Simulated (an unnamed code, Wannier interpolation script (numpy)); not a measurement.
# CuPt: cost and accuracy of the Hall conductivities

Cheaper and tighter settings are run for CuPt. Which results move, and what do they cost?

Method: PBE, plane waves, spinors with spin–orbit coupling; Wannier interpolation on the unnamed code's states.

### 1. The starting structure

The structure is trigonal, space group R-3m (No. 166). The conventional cell has a = 2.725 Å, b = 2.725 Å, c = 12.733 Å, α = 90.00°, β = 90.00°, γ = 120.00°. Nearest to Cu lie 6 Pt at 2.64 Å and 6 Cu at 2.72 Å. Nearest to Pt lie 6 Cu at 2.64 Å and 6 Pt at 2.72 Å. Farther neighbours are not listed.

The cell is taken from the Materials Project. The cell comes from a database of computed structures and need not be a phase that has been made.

### 2. The state with spin–orbit coupling, the unnamed code

A spin Hall current needs spin–orbit coupling here, so the states are spinors from the start. The run fixes the density and the energy scale for the windows of the Wannier step. A path through the zone is solved too, as a test for the model.

File input.yaml:

```yaml
crystal:
  lattice:
    - [1.3622969706, 0.7865225227, 4.24445499]
    - [-1.3622969706, 0.7865225227, 4.24445499]
    - [0.0, -1.5730450453, 4.24445499]
  atoms:
    - { symbol: Cu, position: [0.0, 0.0, 0.0] }
    - { symbol: Pt, position: [0.5, 0.5, 0.5] }
kpoints:
  mp_grid: { grid: [7, 7, 7] }
  band_path:
    path:
      - [0.0, 0.0, 0.0]
      - [0.5, 0.5, 0.5]
      - [0.8104411507, 0.1895588493, 0.5]
      - [0.5, -0.1895588494, 0.1895588493]
      - [0.5, 0.0, 0.0]
      - [0.0, 0.0, 0.0]
    npoints: 15
scf:
  occupations: { method: fermi_dirac, width: 0.05 }
  n_extra_bands: 17
  max_iter: 120
hamiltonian:
  xc: pbe
magnetization:
  noncollinear: true
  spin_orbit: true
output:
  write_bands: true
  eigenvalues: true
checkpoint:
  write: ck
```

Run with:

```sh
dft run input.yaml --threads 4 --pin off --max-ram 9216MiB --backend cpu --events-out ev --progress --plain --runs-dir out
```

Numbers of over 12 decimals in the logs are rounded to 6 here.

Log:

```text
[...]
k-point 0: bands = [... 33 lower, 18.3963, 19.4181, 19.4181, 19.8256, 19.8256, 19.9133, 19.9133, 25.9305, ... 13 higher]
  k-point 1: bands = [... 33 lower, 18.2051, 18.4472, 18.4472, 19.4757, 19.4757, 22.2303, 22.2303, 26.1667, ... 13 higher]
  k-point 2: bands = [... 33 lower, 18.3771, 18.8305, 18.8305, 19.2192, 19.2192, 24.1017, 24.1017, 27.5814, ... 13 higher]
  k-point 43: bands = [... 33 lower, 17.9746, 18.2525, 18.2525, 19.0219, 19.0219, 19.6231, 19.6231, 33.0750, ... 13 higher]
[key lines of the parts left out:]
SCF converged after 11 iterations
Magnetization: |M| = 0.0000 μB,  M = (+0.0000, +0.0000, +0.0000) μB
Free energy (F): -19183.455453 eV
Fermi energy:    20.247313 eV
```

The job ended after 6.3 s (4 threads of Intel Xeon Platinum 8375C at 2.90GHz (Ice Lake), shared host; peak memory 0.74 GiB).

This step gave:

- Fermi energy: 20.25 eV

The run, held to time reversal, converged; its Fermi energy lies at 20.25 eV on this program's zero.

### 3. Wannier functions

The dense sums are done on a tight-binding model made from this coarse mesh. The frozen window covers the Fermi energy, where the model has to be best; the outer window reaches high to give the trial orbitals states to project on.

Trial orbitals: Cu 4s, Cu 4p, Cu 3d, Pt 6s, Pt 6p and Pt 5d (36 spinor functions). The windows are counted from the Fermi energy of the run before: outer to 43.6 eV above it, frozen to 2.0 eV.

input.yaml, the sections that differ from step 2:

```yaml
kpoints:
  mp_grid: { grid: [7, 7, 7] }
checkpoint:
  read: ck
output:
  wannier:
    kmesh: [5, 5, 5]
    projections:
      - { species: Cu, l: s, shell: 4 }
      - { species: Cu, l: p, shell: 4 }
      - { species: Cu, l: d, shell: 3 }
      - { species: Pt, l: s, shell: 6 }
      - { species: Pt, l: p, shell: 6 }
      - { species: Pt, l: d, shell: 5 }
    seedname: w
    disentanglement: { window: [10.14, 63.82], frozen_window: [10.14, 22.25] }
# crystal, scf, hamiltonian, magnetization: as in step 2
```

Log:

```text
[...]
Cu: the file doesn't list 4p, so it is added from the neutral free atom; the dataset's partial waves leave at most 7.2e-4 of an orbital's norm unspanned inside its sphere
Pt: the file doesn't list 6p, so it is added from the neutral free atom; the dataset's partial waves leave at most 1.5e-2 of an orbital's norm unspanned inside its sphere
[...]
k-point 0: bands = [... 33 lower, 18.3963, 19.4181, 19.4181, 19.8256, 19.8256, 19.9133, 19.9133, 25.9305, ... 13 higher]
  k-point 1: bands = [... 33 lower, 18.2051, 18.4472, 18.4472, 19.4756, 19.4756, 22.2303, 22.2303, 26.1667, ... 13 higher]
  k-point 2: bands = [... 33 lower, 18.3771, 18.8304, 18.8304, 19.2192, 19.2192, 24.1017, 24.1017, 27.5814, ... 13 higher]
  k-point 43: bands = [... 33 lower, 17.9745, 18.2525, 18.2525, 19.0219, 19.0219, 19.6231, 19.6231, 33.0750, ... 13 higher]
[key lines of the parts left out:]
SCF converged after 3 iterations
Magnetization: |M| = 0.0000 μB,  M = (+0.0000, +0.0000, +0.0000) μB
Free energy (F): -19183.455453 eV
Fermi energy:    20.247301 eV
```

It took 17 s on 4 threads; peak memory 1.2 GiB.

The run wrote the overlaps, projections and energies for the next step.

### 4. Berry-phase sums

The spin Berry curvature peaks sharply where spin–orbit coupling splits states near the Fermi energy, so the sum is repeated on finer meshes, and a temperature smooths the occupation step.

A script picks the subspace from the projections, lowers the spread by a short descent, and takes spin and orbital operators from the orthonormalised projections. Pairs of states closer than 0.02 eV are damped in the spin and orbital sums (the key broadening serves the optics alone). Meshes are rounded to multiples of the Wannier mesh, and the results are averaged over the point group, which imposes its zeros and equalities. The tops of the windows are set anew from the energies on the Wannier mesh. 

File berry.in:

```
seed = w
model = projections
fermi_energy = 20.24731
temperature = 100
threads = 4
electrons = 21
meshes = 15 15 15  35 35 35  55 55 55
reduce_mesh = true
outer_window = 10.14 62.30
frozen_window = 10.14 22.25
subspace_iterations = 15
spread_steps = 150
start = atomic
broadening = 0.1
bands_file = bands.tsv
path = 0 0 0  0.5 0.5 0.5  0.81044115 0.18955885 0.5  0.5 -0.18955885 0.18955885  0.5 -0 0  0 0 0
check_window = 1.5
```

Run with:

```sh
python berry.py berry.in
```

Log:

```text
Wannier interpolation of Berry-phase quantities

 bands 86, functions 36, k-points 125 (5 5 5), neighbours 8
 states in the outer window: 62 to 68; frozen: 20 to 24
 subspace: Omega_I = 23.1494 A^2 after 15 iterations; least singular value of the projections 6.50e-02; spread descent 63 steps; share on the trial orbitals 0.9909
 total spread 37.7893 A^2
   n      centre (A)                     spread (A^2)
   1    0.0000    0.0000    0.0000     1.2756
   2    0.0000    0.0000    0.0000     1.2756
   3    0.0000    0.0000    0.0000     1.5743
   4    0.0000    0.0000    0.0000     1.5743
   5    0.0000    0.0000    0.0000     1.4828
   6    0.0000    0.0000    0.0000     1.4828
[...]
sums are averaged over 24 operations of the point group (12 with time reversal)
 Fermi level of the model for 21 electrons at 100 K: 20.0352 eV (-212 meV from the typed one)

 bands on the path within 1.5 eV of the Fermi level: miss against the run's own, r.m.s. 20.1 meV, largest 136 meV (692 levels)
 model ready after 22 s

 anomalous Hall conductivity at the Fermi level (S/cm)
   mesh            T = 0: yz          zx          xy    |  T: yz          zx          xy       seconds   points summed
   15   15   15          0.0         0.0         0.0  |         0.0         0.0         0.0       3.1      3375
   35   35   35          0.0         0.0         0.0  |         0.0         0.0         0.0       5.0      5500
   55   55   55          0.0         0.0         0.0  |         0.0         0.0         0.0      15.3     18250
 mesh 15 15 15: spin Hall z:xy x:yz y:zx    1390.2     944.2     781.7; orbital    1221.1   -2190.9   -1021.6; Nernst   0.000   0.000   0.000
 mesh 35 35 35: spin Hall z:xy x:yz y:zx    1402.5     957.0     812.2; orbital    1835.2   -2218.7    -825.5; Nernst   0.000   0.000   0.000
 mesh 55 55 55: spin Hall z:xy x:yz y:zx    1297.9     954.0     801.2; orbital    1712.8   -2226.9    -890.2; Nernst   0.000   0.000   0.000
 largest part removed by the averaging on the shifted mesh 15 15 15 (noise of model and mesh): ahc 0, shc 26, ohc 97

 at the Fermi level, T = 100 K: states below 21.012, density of states 0.799 /eV a cell
[...]
plasma energies xx yy zz (eV):    6.776    6.776    4.385
[...]
spin Hall conductivity ((hbar/e) S/cm); rows current, columns field
   x       -40.7        0.0        0.0
             0.0       40.7      954.0
             0.0     -801.2        0.0
   y         0.0       40.7     -954.0
            40.7        0.0        0.0
           801.2        0.0        0.0
   z         0.0     1297.9        0.0
         -1297.9        0.0        0.0
             0.0        0.0        0.0
 orbital (atom-centred) Hall conductivity ((hbar/e) S/cm); rows current, columns field
   x       286.8        0.0        0.0
             0.0     -286.8    -2226.9
             0.0      890.2        0.0
   y         0.0     -286.8     2226.9
          -286.8        0.0        0.0
          -890.2        0.0        0.0
   z         0.0     1712.8        0.0
         -1712.8        0.0        0.0
             0.0        0.0        0.0
[...]
done after 45 s
```

Elapsed: 45 s, on 4 threads; peak memory 0.6 GiB; 2 min of CPU time.

Counting electrons on the dense mesh moves the Fermi energy by -212 meV from the typed one; the mesh and smearing of the self-consistent run and the miss of the model all enter. All sums of the script use the moved value.

The model follows the run's bands within 1.5 eV of the Fermi energy to 20 meV r.m.s. and 136 meV at worst, inside the 50 and 400 meV that were set as limits.

On the meshes from coarse to fine the spin Hall component z:xy at 100 K reads 1390, 1402 and 1298 (hbar/e) S/cm. The last step changes it by about 8 %.

T = 100 K, mesh [55, 55, 55]. The spin Hall conductivity by shift of the Fermi energy, zero at the neutral filling; values in (hbar/e) S/cm:

| shift of the Fermi energy (eV) | z:xy | x:yz | y:zx |
| --- | --- | --- | --- |
| -1.50 | 605 | -211 | -285 |
| -1.40 | 702 | -62.5 | -70.1 |
| -1.30 | 415 | -137 | -102 |
| -1.20 | 180 | -32.7 | 54.8 |
| -1.10 | -7 | 372 | 307 |
| -1.00 | 210 | 665 | 500 |
| -0.90 | 417 | 883 | 628 |
| -0.80 | 586 | 1032 | 725 |
| -0.65 | 845 | 1131 | 868 |
| -0.55 | 1024 | 1108 | 945 |
| -0.45 | 1200 | 1085 | 969 |
| -0.35 | 1258 | 1032 | 947 |
| -0.25 | 1292 | 1008 | 924 |
| -0.15 | 1378 | 967 | 861 |
| -0.05 | 1235 | 950 | 808 |
| 0.00 | 1298 | 954 | 801 |
| 0.05 | 1326 | 964 | 800 |
| 0.15 | 1367 | 975 | 809 |
| 0.25 | 1436 | 979 | 823 |
| 0.35 | 1568 | 966 | 820 |
| 0.45 | 1300 | 881 | 769 |
| 0.55 | 1132 | 796 | 714 |
| 0.65 | 847 | 725 | 665 |
| 0.80 | 639 | 639 | 594 |
| 0.90 | 495 | 582 | 544 |
| 1.00 | 400 | 528 | 494 |
| 1.10 | 356 | 480 | 449 |
| 1.20 | 329 | 431 | 401 |
| 1.30 | 319 | 392 | 362 |
| 1.40 | 312 | 357 | 328 |
| 1.50 | 308 | 313 | 285 |

### 5. The state with spin–orbit coupling, the unnamed code

The chain is run anew with the self-consistent mesh, the Wannier mesh and the top of the frozen window raised together, so their effects aren't told apart.

input.yaml, the sections that differ from step 3:

```yaml
kpoints:
  mp_grid: { grid: [9, 9, 9] }
  band_path:
    path:
      - [0.0, 0.0, 0.0]
      - [0.5, 0.5, 0.5]
      - [0.8104411507, 0.1895588493, 0.5]
      - [0.5, -0.1895588494, 0.1895588493]
      - [0.5, 0.0, 0.0]
      - [0.0, 0.0, 0.0]
    npoints: 15
output:
  write_bands: true
  eigenvalues: true
checkpoint:
  write: ck
# crystal, scf, hamiltonian, magnetization: as in step 3
```

Run with:

```sh
dft run input.yaml --threads 4 --pin off --max-ram 9216MiB --backend cpu --events-out ev --progress --plain --runs-dir out
```

Log:

```text
[...]
Crystal: 2 atoms, lattice volume = 27.287 Å³
Basis set: ecut = 420 eV, 537 PW (Γ), FFT grids on a1−a3, a2−a3, a3
Bands: 54, of which v1, the nominal top of the filled ones, is band 37 counted from 1 (36 counted from 0)
Symmetry: 12 space group operations + 12 with time reversal
[...]
k-points: 85 of 729
[...]
k-point 0: bands = [... 33 lower, 18.3752, 19.4245, 19.4245, 19.8202, 19.8202, 19.9315, 19.9315, 25.9242, ... 13 higher]
  k-point 1: bands = [... 33 lower, 18.2755, 18.3986, 18.3986, 19.5610, 19.5610, 21.6875, 21.6875, 26.0483, ... 13 higher]
  k-point 2: bands = [... 33 lower, 18.1303, 18.6224, 18.6224, 19.2760, 19.2760, 23.4133, 23.4133, 26.7657, ... 13 higher]
  k-point 84: bands = [... 33 lower, 18.0001, 18.1686, 18.1686, 18.9628, 18.9628, 19.4978, 19.4978, 32.8240, ... 13 higher]
[key lines of the parts left out:]
SCF converged after 11 iterations
Magnetization: |M| = 0.0000 μB,  M = (+0.0000, +0.0000, +0.0000) μB
Free energy (F): -19183.505660 eV
Fermi energy:    20.091701 eV
```

Wall time 7.1 s (4 threads); peak memory 0.82 GiB.

Read from the output:

- Fermi energy: 20.09 eV

The run, held to time reversal, converged; its Fermi energy lies at 20.09 eV on this program's zero.

Against the run before, the free energy moves by -25 meV an atom.

### 6. Wannier functions

The Wannier step is made anew for this run.

Trial orbitals: Cu 4s, Cu 4p, Cu 3d, Pt 6s, Pt 6p and Pt 5d (36 spinor functions). The windows are counted from the Fermi energy of the run before: outer to 43.6 eV above it, frozen to 3.0 eV.

input.yaml, the sections that differ from step 5:

```yaml
kpoints:
  mp_grid: { grid: [9, 9, 9] }
checkpoint:
  read: ck
output:
  wannier:
    kmesh: [6, 6, 6]
    projections:
      - { species: Cu, l: s, shell: 4 }
      - { species: Cu, l: p, shell: 4 }
      - { species: Cu, l: d, shell: 3 }
      - { species: Pt, l: s, shell: 6 }
      - { species: Pt, l: p, shell: 6 }
      - { species: Pt, l: d, shell: 5 }
    seedname: w
    disentanglement: { window: [10.15, 63.66], frozen_window: [10.15, 23.09] }
# crystal, scf, hamiltonian, magnetization: as in step 5
```

Log:

```text
[...]
Crystal: 2 atoms, lattice volume = 27.287 Å³
Basis set: ecut = 420 eV, 537 PW (Γ), FFT grids on a1−a3, a2−a3, a3
Bands: 54, of which v1, the nominal top of the filled ones, is band 37 counted from 1 (36 counted from 0)
Symmetry: 12 space group operations + 12 with time reversal
[...]
k-points: 85 of 729
[...]
k-point 0: bands = [... 33 lower, 18.3752, 19.4245, 19.4245, 19.8202, 19.8202, 19.9315, 19.9315, 25.9242, ... 13 higher]
  k-point 1: bands = [... 33 lower, 18.2755, 18.3986, 18.3986, 19.5610, 19.5610, 21.6875, 21.6875, 26.0483, ... 13 higher]
  k-point 2: bands = [... 33 lower, 18.1303, 18.6225, 18.6225, 19.2760, 19.2760, 23.4133, 23.4133, 26.7657, ... 13 higher]
  k-point 84: bands = [... 33 lower, 18.0001, 18.1686, 18.1686, 18.9628, 18.9628, 19.4978, 19.4978, 32.8240, ... 13 higher]
[key lines of the parts left out:]
SCF converged after 3 iterations
Magnetization: |M| = 0.0000 μB,  M = (+0.0000, +0.0000, +0.0000) μB
Free energy (F): -19183.505660 eV
Fermi energy:    20.091708 eV
```

Wall time 28 s (4 threads); peak memory 1.6 GiB; 82 s of CPU time.

The run wrote the overlaps, projections and energies for the next step.

### 7. Interpolation on dense meshes

The script again builds its own model from the overlaps and sums it.

File berry.in:

```
seed = w
model = projections
fermi_energy = 20.09170
temperature = 100
threads = 4
electrons = 21
meshes = 18 18 18  36 36 36  54 54 54
reduce_mesh = true
outer_window = 10.15 62.25
frozen_window = 10.15 23.09
subspace_iterations = 15
spread_steps = 150
start = atomic
broadening = 0.05
bands_file = bands.tsv
path = 0 0 0  0.5 0.5 0.5  0.81044115 0.18955885 0.5  0.5 -0.18955885 0.18955885  0.5 -0 0  0 0 0
check_window = 1.5
```

Run with:

```sh
python berry.py berry.in
```

Log:

```text
Wannier interpolation of Berry-phase quantities

 bands 86, functions 36, k-points 216 (6 6 6), neighbours 8
 states in the outer window: 62 to 68; frozen: 20 to 24
 subspace: Omega_I = 23.8957 A^2 after 15 iterations; least singular value of the projections 6.27e-02; spread descent 69 steps; share on the trial orbitals 0.9922
 total spread 38.9964 A^2
   n      centre (A)                     spread (A^2)
   1    0.0000    0.0000    0.0000     1.3277
   2    0.0000    0.0000    0.0000     1.3277
   3    0.0000    0.0000    0.0000     1.6537
   4    0.0000    0.0000    0.0000     1.6537
   5    0.0000    0.0000    0.0000     1.5456
   6    0.0000    0.0000    0.0000     1.5456
[...]
sums are averaged over 24 operations of the point group (12 with time reversal)
 Fermi level of the model for 21 electrons at 100 K: 20.0495 eV (-42 meV from the typed one)

 bands on the path within 1.5 eV of the Fermi level: miss against the run's own, r.m.s. 5.3 meV, largest 44 meV (692 levels)
 model ready after 43 s

 anomalous Hall conductivity at the Fermi level (S/cm)
   mesh            T = 0: yz          zx          xy    |  T: yz          zx          xy       seconds   points summed
   18   18   18          0.0         0.0         0.0  |         0.0         0.0         0.0       5.3      5832
   36   36   36          0.0         0.0         0.0  |         0.0         0.0         0.0       6.1      6912
   54   54   54          0.0         0.0         0.0  |         0.0         0.0         0.0      15.4     18360
 mesh 18 18 18: spin Hall z:xy x:yz y:zx    1078.7     928.1     759.5; orbital    2080.0   -2197.8    -798.3; Nernst   0.000   0.000   0.000
 mesh 36 36 36: spin Hall z:xy x:yz y:zx    1008.0     912.6     766.8; orbital    1950.6   -2184.8    -820.6; Nernst   0.000   0.000   0.000
 mesh 54 54 54: spin Hall z:xy x:yz y:zx    1075.2     918.1     768.9; orbital    1997.7   -2184.2    -805.2; Nernst   0.000   0.000   0.000
 largest part removed by the averaging on the shifted mesh 18 18 18 (noise of model and mesh): ahc 0, shc 9, ohc 51

 at the Fermi level, T = 100 K: states below 21.001, density of states 0.979 /eV a cell
[...]
plasma energies xx yy zz (eV):    7.726    7.726    4.422
[...]
spin Hall conductivity ((hbar/e) S/cm); rows current, columns field
   x       -26.8        0.0        0.0
             0.0       26.8      918.1
             0.0     -768.9        0.0
   y         0.0       26.8     -918.1
            26.8        0.0        0.0
           768.9        0.0        0.0
   z         0.0     1075.2        0.0
         -1075.2        0.0        0.0
             0.0        0.0        0.0
 orbital (atom-centred) Hall conductivity ((hbar/e) S/cm); rows current, columns field
   x       341.9        0.0        0.0
             0.0     -341.9    -2184.2
             0.0      805.2        0.0
   y         0.0     -341.9     2184.2
          -341.9        0.0        0.0
          -805.2        0.0        0.0
   z         0.0     1997.7        0.0
         -1997.7        0.0        0.0
             0.0        0.0        0.0
[...]
done after 70 s
```

Wall time 70 s (4 threads); peak memory 0.98 GiB.

Counting electrons on the dense mesh moves the Fermi energy by -42 meV from the typed one; the mesh and smearing of the self-consistent run and the miss of the model all enter. All sums of the script use the moved value.

The model follows the run's bands within 1.5 eV of the Fermi energy to 5.3 meV r.m.s. and 44 meV at worst, inside the 50 and 400 meV that were set as limits.

On the meshes from coarse to fine the spin Hall component z:xy at 100 K reads 1079, 1008 and 1075 (hbar/e) S/cm. The last step changes it by about 6 %.

### 8. Self-consistent run, the unnamed code

The chain is run anew with the self-consistent mesh, the Wannier mesh and the top of the frozen window raised together, so their effects aren't told apart.

input.yaml, the sections that differ from step 6:

```yaml
kpoints:
  mp_grid: { grid: [11, 11, 11] }
  band_path:
    path:
      - [0.0, 0.0, 0.0]
      - [0.5, 0.5, 0.5]
      - [0.8104411507, 0.1895588493, 0.5]
      - [0.5, -0.1895588494, 0.1895588493]
      - [0.5, 0.0, 0.0]
      - [0.0, 0.0, 0.0]
    npoints: 15
output:
  write_bands: true
  eigenvalues: true
checkpoint:
  write: ck
# crystal, scf, hamiltonian, magnetization: as in step 6
```

Run with:

```sh
dft run input.yaml --threads 4 --pin off --max-ram 9216MiB --backend cpu --events-out ev --progress --plain --runs-dir out
```

Log:

```text
[...]
Crystal: 2 atoms, lattice volume = 27.287 Å³
Basis set: ecut = 420 eV, 537 PW (Γ), FFT grids on a1−a3, a2−a3, a3
Bands: 54, of which v1, the nominal top of the filled ones, is band 37 counted from 1 (36 counted from 0)
Symmetry: 12 space group operations + 12 with time reversal
[...]
k-points: 146 of 1331
[...]
k-point 0: bands = [... 33 lower, 18.3616, 19.4196, 19.4196, 19.8125, 19.8125, 19.9323, 19.9323, 25.9139, ... 13 higher]
  k-point 1: bands = [... 33 lower, 18.3550, 18.4457, 18.4457, 19.5995, 19.5995, 21.3292, 21.3292, 25.9910, ... 13 higher]
  k-point 2: bands = [... 33 lower, 18.1018, 18.4967, 18.4967, 19.3816, 19.3816, 22.8467, 22.8467, 26.3817, ... 13 higher]
  k-point 145: bands = [... 33 lower, 18.0034, 18.1218, 18.1218, 18.9085, 18.9085, 19.4351, 19.4351, 32.6799, ... 13 higher]
[key lines of the parts left out:]
SCF converged after 10 iterations
Magnetization: |M| = 0.0000 μB,  M = (+0.0000, +0.0000, +0.0000) μB
Free energy (F): -19183.486440 eV
Fermi energy:    19.968307 eV
```

Elapsed: 10 s, on 4 threads; peak memory 0.92 GiB.

This step gave:

```yaml
fermi_energy: 19.97 eV
```

The run, held to time reversal, converged; its Fermi energy lies at 19.97 eV on this program's zero.

Against the run before, the free energy moves by 9.6 meV an atom.

(Continued in part 2 of 2.)

[Logs and program files are shortened in this print: banners, set-up blocks, solver, clock and traceback lines can be left out without a mark of their own.]

[Logs are printed without paths, hosts, clocks, repeated set-up lines and the standing remarks that a program may print on its own settings, such as how far it seeks lower states.]

[Hosts, paths, dates, database ids (printed as entryN), source tags and the programs' standing remarks are cut or masked in the printed files.]

[Where a cell is said to come from a database of computed structures, the database is the Materials Project.]

[Lattice constants of own cells that a recipe calls measured were typed without a cited source.]
